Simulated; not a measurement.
# Mg_i (void) in LiF (Fm-3m): charge-transition levels and formation energies

Aim: at which Fermi levels does Mg_i (void) in LiF (Fm-3m) change its charge? The model is a cell of 54 host atoms with 1 Mg put in.

Program: an electronic-structure code. Level of theory: place-levels on PBEsol runs: charge-transition levels and formation energies with image-charge correction and potential alignment at the atomic sites; PAW set soft_1. Results are calculated unless marked as measured.

**1. The structure**

The cell holds 55 atoms: 27 Li, 27 F and 1 Mg. Its edges and angles: a = 8.499 Å, b = 8.499 Å, c = 8.499 Å, α = 60.0°, β = 60.0°, γ = 60.0°. It derives from LiF (space group Fm-3m). Nearest the centre at fractional (0.083, 0.750, 0.750): Mg55 at 0.00 Å, Li17 at 1.73 Å, F54 at 1.73 Å, F16 at 1.73 Å, F12 at 1.73 Å, Li5 at 1.73 Å, Li13 at 1.73 Å, Li35 at 1.73 Å.

Known beforehand: the electronic dielectric constant, 2.09, and the static one, 9.46, from a response run on this crystal (DFPT, PBEsol) at that run's own cell.

The cell's shortest repeat is 8.5 Å.

**2. Charge states**

Levels follow from differences of total energies between charge states, each relaxed by itself.

Random displacements of about 0.05 Å break the site symmetry at the start, so that the relaxation can reach a distorted minimum if there is one. Forces are taken at one point at (¼, ¼, ¼). The cell holds 1 electron fewer than the neutral one, with a uniform background that keeps it neutral on the whole. The electron count is odd, so at least one spin is unpaired; this run locks the moment at 1 μB.

The sampling was tested on the host first: at the k-points planned (1x1x1 shifted 0.25 0.25 0.25) its energy lies 0.006 eV an atom from the dense-mesh value, under the bound of 0.02 eV set for this test; that bounds the host's error, not the defect's.

One state's input; the others differ in charge, spin, start and seed, and in occupations where the table says so.

qp1_M1.relax/input.yaml

```yaml
crystal:
  lattice:
    - [0.0, 6.00988155, 6.00988155]
    - [6.00988155, 0.0, 6.00988155]
    - [6.00988155, 6.00988155, 0.0]
  atoms:
    - { symbol: Li, position: [0.0, 0.0, 0.0] }
    - { symbol: F, position: [0.16666667, 0.16666667, 0.16666667] }
    - { symbol: Li, position: [0.0, 0.0, 0.33333333] }
[... 1 atom line left out ...]
    - { symbol: Li, position: [0.0, 0.0, 0.66666667] }
[... 1 atom line left out ...]
    - { symbol: Li, position: [0.0, 0.33333333, 0.0] }
[... 2 atom lines left out ...]
    - { symbol: F, position: [0.16666667, 0.5, 0.5] }
[... 1 atom line left out ...]
    - { symbol: F, position: [0.16666667, 0.5, 0.83333333] }
    - { symbol: Li, position: [0.0, 0.66666667, 0.0] }
[... 2 atom lines left out ...]
    - { symbol: F, position: [0.16666667, 0.83333333, 0.5] }
    - { symbol: Li, position: [0.0, 0.66666667, 0.66666667] }
    - { symbol: F, position: [0.16666667, 0.83333333, 0.83333333] }
[... 10 atom lines left out ...]
    - { symbol: Li, position: [0.33333333, 0.33333333, 0.66666667] }
[... 5 atom lines left out ...]
    - { symbol: Li, position: [0.33333333, 0.66666667, 0.66666667] }
[... 1 atom line left out ...]
    - { symbol: Li, position: [0.66666667, 0.0, 0.0] }
[... 2 atom lines left out ...]
    - { symbol: F, position: [0.83333333, 0.16666667, 0.5] }
    - { symbol: Li, position: [0.66666667, 0.0, 0.66666667] }
[... 2 atom lines left out ...]
    - { symbol: F, position: [0.83333333, 0.5, 0.16666667] }
[... 3 atom lines left out ...]
    - { symbol: F, position: [0.83333333, 0.5, 0.83333333] }
    - { symbol: Li, position: [0.66666667, 0.66666667, 0.0] }
[... 2 atom lines left out ...]
    - { symbol: F, position: [0.83333333, 0.83333333, 0.5] }
[... 1 atom line left out ...]
    - { symbol: F, position: [0.83333333, 0.83333333, 0.83333333] }
    - { symbol: Mg, position: [0.083333, 0.75, 0.75] }
  host:
    repeats: [3, 3, 3]
    atoms:
      - { symbol: Li, position: [0.0, 0.0, 0.0] }
      - { symbol: F, position: [0.5, 0.5, 0.5] }
total_charge: 1
basis:
  ecutwfc: 420
  xc_grid: 2
hamiltonian:
  xc: pbesol
  pseudopotentials: { kind: paw, paw: { folder: soft_1 }, xc_functional: pbe }
kpoints:
  mp_grid: { grid: [1, 1, 1], shift: [0.25, 0.25, 0.25] }
magnetization:
  spin_polarized: true
  initial_magnetization: 1
  spin_locking: { lock_magnetization: hard }
scf:
  occupations: { method: fixed }
  max_iter: 60
output:
  forces: true
  charged_corrections:
    epsilon: 2.09
    static_epsilon: 9.46
    defect_position: [0.083333, 0.75, 0.75]
relax:
  f_tol: 0.02
  max_steps: 80
  random_displacement: { amplitude: 0.05, seed: 1392 }
checkpoint:
  write: "../qp1_M1.relax.run"
  compress: false
  write_wavefunctions: true
  write_every: 100000
```

Launch:

```bash
> dft run input.yaml --threads 4 --pin off --max-ram 7536MiB --backend cpu --events-out ev --progress --plain --runs-dir out
```

Defect states can disperse in a cell of this size, so the energy is taken again at a 2×2×2 shifted mesh, on the relaxed structure.

The run of this state that the levels use, under PBEsol:

qp1_M1.point/input.yaml

```yaml
crystal:
  checkpoint: "../qp1_M1.relax.run"
  host: checkpoint
total_charge: 1
basis:
  ecutwfc: 420
  xc_grid: 2
hamiltonian:
  xc: pbesol
  pseudopotentials: { kind: paw, paw: { folder: soft_1 }, xc_functional: pbe }
kpoints:
  mp_grid: { grid: [2, 2, 2], shift: [0.5, 0.5, 0.5] }
magnetization:
  spin_polarized: true
  initial_magnetization: 1
  spin_locking: { lock_magnetization: hard }
scf:
  occupations: { method: fermi_dirac, width: 0.01 }
  max_iter: 60
output:
  forces: true
  eigenvalues: true
  charged_corrections:
    epsilon: 2.09
    static_epsilon: 9.46
    defect_position: [0.083333, 0.75, 0.75]
  eigenstates: { localisation: true }
  populations: true
  efg: {}
checkpoint:
  read: "../qp1_M1.relax.run"
  write: "../qp1_M1.point.run"
  compress: false
  write_wavefunctions: false
  write_every: 100000
```

Relaxations under PBEsol at one point at (¼, ¼, ¼); times on 4 threads of Arm Neoverse V2, shared host:

```
charge  moment (μB)  occupations    outcome  steps  largest displacement against the far atoms (Å)     time
     0            0        fixed  converged     19                                            1.63     53 s
    +1            1        fixed  converged     32                                            2.08  3.1 min
    +2            0        fixed  converged      6                                            0.67     18 s
```

Single points under PBEsol at a 2×2×2 shifted mesh; times on 4 threads of Arm Neoverse V2, shared host:

```
charge  moment (μB)  occupations    outcome  time
     0            0  fermi-dirac  converged  21 s
    +1            1  fermi-dirac  converged  49 s
    +2            0  fermi-dirac  converged  22 s
```

Distances (Å) from Mg55 to the nearest atoms after relaxation with PBEsol:

```
charge  moment (μB)      1.      2.      3.       4.       5.       6.
     0            0  F 1.95  F 1.95  F 1.95  Li 2.26  Li 2.53  Li 2.53
    +1            1  F 1.96  F 1.97  F 1.97   F 2.12   F 2.18   F 2.18
    +2            0  F 1.81  F 1.81  F 1.82   F 1.82  Li 2.37  Li 2.37
```

**3. place-levels, PBEsol**

A charged cell interacts with its images and the background, and its potential has another zero than the host's. place-levels removes the first by a point-charge model, screened by the static dielectric constant since the ions have relaxed around the charge, and the second by comparing potentials at atoms far from the defect.

The host is a run of the defect-free crystal in the same cutoffs, grids and k-points, so that basis and sampling errors cancel in part in the differences. The host is run in a cell of 2 atoms on a matching mesh. Its band edges are searched through the zone by a band path, so the gap is smaller than, or equal to, that on the mesh. Chemical potentials are energies per atom of Mg (hcp), run with the same functional and cutoff.

levels.point.yaml

```yaml
host:
  run: host.point.run
states: [q0.point.run, qp1_M1.point.run, qp2.point.run]
geometry_from:
  q0.point.run: q0.relax.run
  qp1_M1.point.run: qp1_M1.relax.run
  qp2.point.run: qp2.relax.run
chemical_potentials:
  Mg:
    energy: -1912.054729
    dataset: "<sha256 of the dataset>"
epsilon: 2.09
static_epsilon: 9.46
vertical:
  - { from: qp1_M1.point.run, to: qp1_M1.point_neutral.run }
  - { from: qp2.point.run, to: qp2.point_neutral.run }
```

Launch:

```bash
> dft place-levels levels.point.yaml -- --threads 4 --pin off --max-ram 7536MiB
```

Numbers of over 12 decimals in the logs are rounded to 6 here.

The log of the run:

```text
[... repeated set-up lines and file paths are left out, and long positions are rounded to six places ...]
(+2/+1) 5.799 eV above the valence edge, 3.259 eV under the conduction edge
(+1/0) 7.481 eV above the valence edge, 1.577 eV under the conduction edge
formation energy of charge +2: -5.386 eV with the Fermi level at the valence edge
formation energy of charge +1: +0.412 eV with the Fermi level at the valence edge
formation energy of charge 0: +7.893 eV with the Fermi level at the valence edge
vertical +1 to 0: no energy, since no alignment is typed
  the change from vertical[0].from (qp1_M1.point.run) to vertical[0].to (qp1_M1.point_neutral.run): by its potential at epsilon 2.09 it stands at 0.419 0.701 0.504, with an rms radius of about 2.5 Å (1.6 1.4 1.5 Å across the planes of the cell's vectors); [...]
vertical +2 to 0: no energy, since no alignment is typed
  the change from vertical[1].from (qp2.point.run) to vertical[1].to (qp2.point_neutral.run): by its potential at epsilon 2.09 it stands at 0.087 0.748 0.748, with an rms radius of about 2.3 Å (1.3 1.3 1.3 Å across the planes of the cell's vectors); [...]
  edges by pbesol, gap 9.057 eV; the host is sampled to repeats of 17.00 Å
  the defect's cells are sampled to repeats of 17.00 Å, like sampling
  charge +2: -29096.5885 eV with its correction of +2.077 eV, at epsilon 9.46, aligned at sites: +0.4577 eV, mean over 22 atomic sites at or beyond 4.25 Å from the defect at [0.0833, 0.7500, 0.7500], with +0.000000 for the charge's moments and without [...]
  charge +1: -29089.7932 eV with its correction of +0.656 eV, at epsilon 9.46, aligned at sites: +0.3658 eV, mean over 22 atomic sites at or beyond 4.25 Å from the defect at [0.0833, 0.7500, 0.7500], with +0.000000 for the charge's moments and without [...]
  charge 0: +0.000 eV for its dipole among its images, +0.000 omitted
  of states[2] (qp2.point.run): it parts from the run at its places by a charge that spreads by about 1.3 Å along one vector (1.2 Å or more is wide), by its potential at epsilon 2.09, taken for that of held ions (one typed too small widens it), where the cell [...]
  of states[1] (qp1_M1.point.run): it parts from the run at its places by a charge that spreads by about 1.6 Å along one vector (1.2 Å or more is wide), by its potential at epsilon 2.09, taken for that of held ions (one typed too small widens it), where the [...]
  of states[0] (q0.point.run): its alignment with the host at atomic sites is doubtful: the mean over the far sites moves by -0.1303 eV from their farther parts to their nearer, more than 0.05 eV. [...]
  of vertical[0].from (qp1_M1.point.run): it parts from the run at its places by a charge that spreads by about 1.6 Å along one vector (1.2 Å or more is wide), by its potential at epsilon 2.09, taken for that of held ions (one typed too small widens it), [...]
  of vertical[1].from (qp2.point.run): it parts from the run at its places by a charge that spreads by about 1.3 Å along one vector (1.2 Å or more is wide), by its potential at epsilon 2.09, taken for that of held ions (one typed too small widens it), where [...]
```

The job ended after 0.26 s (4 threads of Arm Neoverse V2, shared host).

Levels between the charges placed, in eV above the valence top:

```
        gap (eV)  (+2/+1)  (+1/0)
PBEsol      9.06     5.80    7.48
```

Corrections by state:

```
charge  moment (μB)  image terms and alignment (eV)  band filling (eV)  ε used  over the lowest of its charge, as the program ranks them, band filling apart (eV)
    +2          0.0                           2.077                  -    9.46                                                                              0.000
    +1          1.0                           0.656                  -    9.46                                                                              0.000
     0          0.0                           0.000                  -       -                                                                              0.000
```

The charged structures listed were also run neutral, and place-levels reads from each pair, by the potential or the spins, how wide the charge is by which they differ; that can be the carrier of either run.

```
charge  rms radius (Å)  spread where it is widest against the cell (Å)  wide from (Å)  reading
    +2             2.3                                            1.33           1.20     wide
    +1             2.5                                            1.55           1.20     wide
```

The neutral runs of these pairs need not share the spin of the lowest neutral state, and very wide values only mean spread over the cell.

From the program's caveats on the states, each cut to its opening words:

- charge +2: it parts from the run at its places by a charge that spreads by about 1.3 Å along one vector (1.2 Å or more is wide), by its potential at epsilon 2.09, taken [...]
- charge +2: its alignment with the host at atomic sites is doubtful: the mean over the far sites moves by -0.1270 eV from their farther parts to their nearer, more than [...]
- charge +1 (1 μB): it parts from the run at its places by a charge that spreads by about 1.6 Å along one vector (1.2 Å or more is wide), by its potential at epsilon 2.09, taken [...]
- charge +1 (1 μB): its alignment with the host at atomic sites is doubtful: a part of the defect, Li at [0.6253, 0.5831, 0.5424], stands 3.77 Å off the defect's place or the [...]
- charge 0: its alignment with the host at atomic sites is doubtful: the mean over the far sites moves by -0.1303 eV from their farther parts to their nearer, more than [...]

The host's formation energy from the elements is -2.957 eV per atom; it sets how far the chemical potentials can move.

Limit set by the element alone; other compounds of these elements are not counted. Chemical potentials from the elements' reference states: F 0.00 eV, Li -5.91 eV, Mg 0.00 eV. Formation energies (F-rich), with the Fermi level at the valence top and at the conduction bottom (gap 9.06 eV):

```
charge  at valence top (eV)  at conduction bottom (eV)  correction included (eV)
    +2                -5.39                      12.73                      2.08
    +1                 0.41                       9.47                      0.66
     0                 7.89                       7.89                      0.00
```

```tsv
Fermi level (eV)	lowest formation energy (eV)
0.00	-5.39
0.82	-3.74
1.65	-2.10
2.47	-0.45
3.29	1.20
4.11	2.84
4.94	4.50
5.77	6.15
6.59	7.00
7.41	7.82
8.23	7.89
9.06	7.89
```

Limit set by the element alone; other compounds of these elements are not counted. Chemical potentials from the elements' reference states: Li 0.00 eV, F -5.91 eV, Mg 0.00 eV. Formation energies (Li-rich), with the Fermi level at the valence top and at the conduction bottom (gap 9.06 eV):

```
charge  at valence top (eV)  at conduction bottom (eV)  correction included (eV)
    +2                -5.39                      12.73                      2.08
    +1                 0.41                       9.47                      0.66
     0                 7.89                       7.89                      0.00
```

(Fermi level (eV), lowest formation energy (eV)): (0.00, -5.39), (0.82, -3.74), (1.65, -2.10), (2.47, -0.45), (3.29, 1.20), (4.11, 2.84), (4.94, 4.50), (5.77, 6.15), (6.59, 7.00), (7.41, 7.82), (8.23, 7.89), (9.06, 7.89)

**4. The same at the relaxations' own k-points**

The relaxations' own energies give the levels at their sampling, for comparison.

levels.relax_mesh.yaml

```yaml
host:
  run: host.relax.run
states: [q0.relax.run, qp1_M1.relax.run, qp2.relax.run]
chemical_potentials:
  Mg:
    energy: -1912.054729
    dataset: "<sha256 of the dataset>"
```

Launch:

```bash
> dft place-levels levels.relax_mesh.yaml -- --threads 4 --pin off --max-ram 7536MiB
```

The log of the run:

```text
(+2/+1) 5.693 eV above the valence edge, 3.356 eV under the conduction edge
(+1/0) 7.407 eV above the valence edge, 1.641 eV under the conduction edge
formation energy of charge +2: -5.368 eV with the Fermi level at the valence edge
formation energy of charge +1: +0.325 eV with the Fermi level at the valence edge
formation energy of charge 0: +7.732 eV with the Fermi level at the valence edge
  edges by pbesol, gap 9.049 eV; the host is sampled to repeats of 8.50 Å
[... the lines on each state left out ...]
```

It took 0.09 s on 4 threads.

Levels between neighbouring charges, in eV above the valence top:

```
                        gap (eV)  (+2/+1)  (+1/0)
one point at (¼, ¼, ¼)      9.05     5.69    7.41
  a 2×2×2 shifted mesh      9.06     5.80    7.48
```

Going from one point at (¼, ¼, ¼) to a 2×2×2 shifted mesh moves the levels that carry no band-filling term by up to 0.11 eV and formation energies against the elements by up to 0.16 eV.

**5. Summary of results**

| Item | Value |
| --- | --- |
| gap of the host | 9.06 eV (PBEsol) |
| level (plus 2/plus 1) | 5.80 eV above the valence top |
| level (plus 1/0) | 7.48 eV above the valence top |
| lowest of the charges placed, just above the valence top (0.02 eV) | +2 |
| lowest of the charges placed, just below the conduction bottom (0.02 eV) | 0 |
| lowest formation energy at mid-gap of the charges run, F-rich | 3.67 eV |
| lowest formation energy at mid-gap of the charges run, Li-rich | 3.67 eV |

In words: Of the charges placed (0, +1 and +2), the lowest changes at 5.80 eV (+2/+1) and 7.48 eV (+1/0) above the valence top, in a gap of 9.06 eV. Charges above +2 and below 0 were not placed, so these runs say nothing of levels that involve them. States placed: +2 at 0 μB; +1 at 1 μB; 0 at 0 μB. Other spin states or structures, where not listed, weren't placed. Corrections reach 2.1 eV, so the cell is small for these charges and their levels are rough. At charge 0 and +1 the atom put in ends up to 1.5 Å from its starting place, so the name tells the start alone and the levels can join different sites. Mg is taken at its element; compounds, which aren't counted here, bound the chemical potentials and would shift these formation energies. Going from one point at (¼, ¼, ¼) to a 2×2×2 shifted mesh moves the levels that carry no band-filling term by up to 0.11 eV and formation energies against the elements by up to 0.16 eV. The program doubts the alignment of potentials for at least one state, a sign that the cell is small. Limits: the images are only 8.5 Å apart; PBEsol makes the gap too small and tends to spread out bound carriers; where a gas molecule sets a chemical potential or the host's formation energy, its binding is uncorrected.

[Logs are printed without paths, hosts, clocks, repeated set-up lines and the standing remarks that a program may print on its own settings, such as how far it seeks lower states.]

[Hosts, paths, dates, database ids (printed as entryN), source tags and the programs' standing remarks are cut or masked in the printed files.]

[Where a table of states has a column of steps, it counts the stored structures, which are thinned; the runs took as many ionic steps or more.]

[A defect's name tells the site on which it was built; relaxed atoms can leave that site.]

[For some hosts the program warned that the k-mesh of the response run may be too coarse for force constants and the static dielectric constant; such warnings are not shown here.]
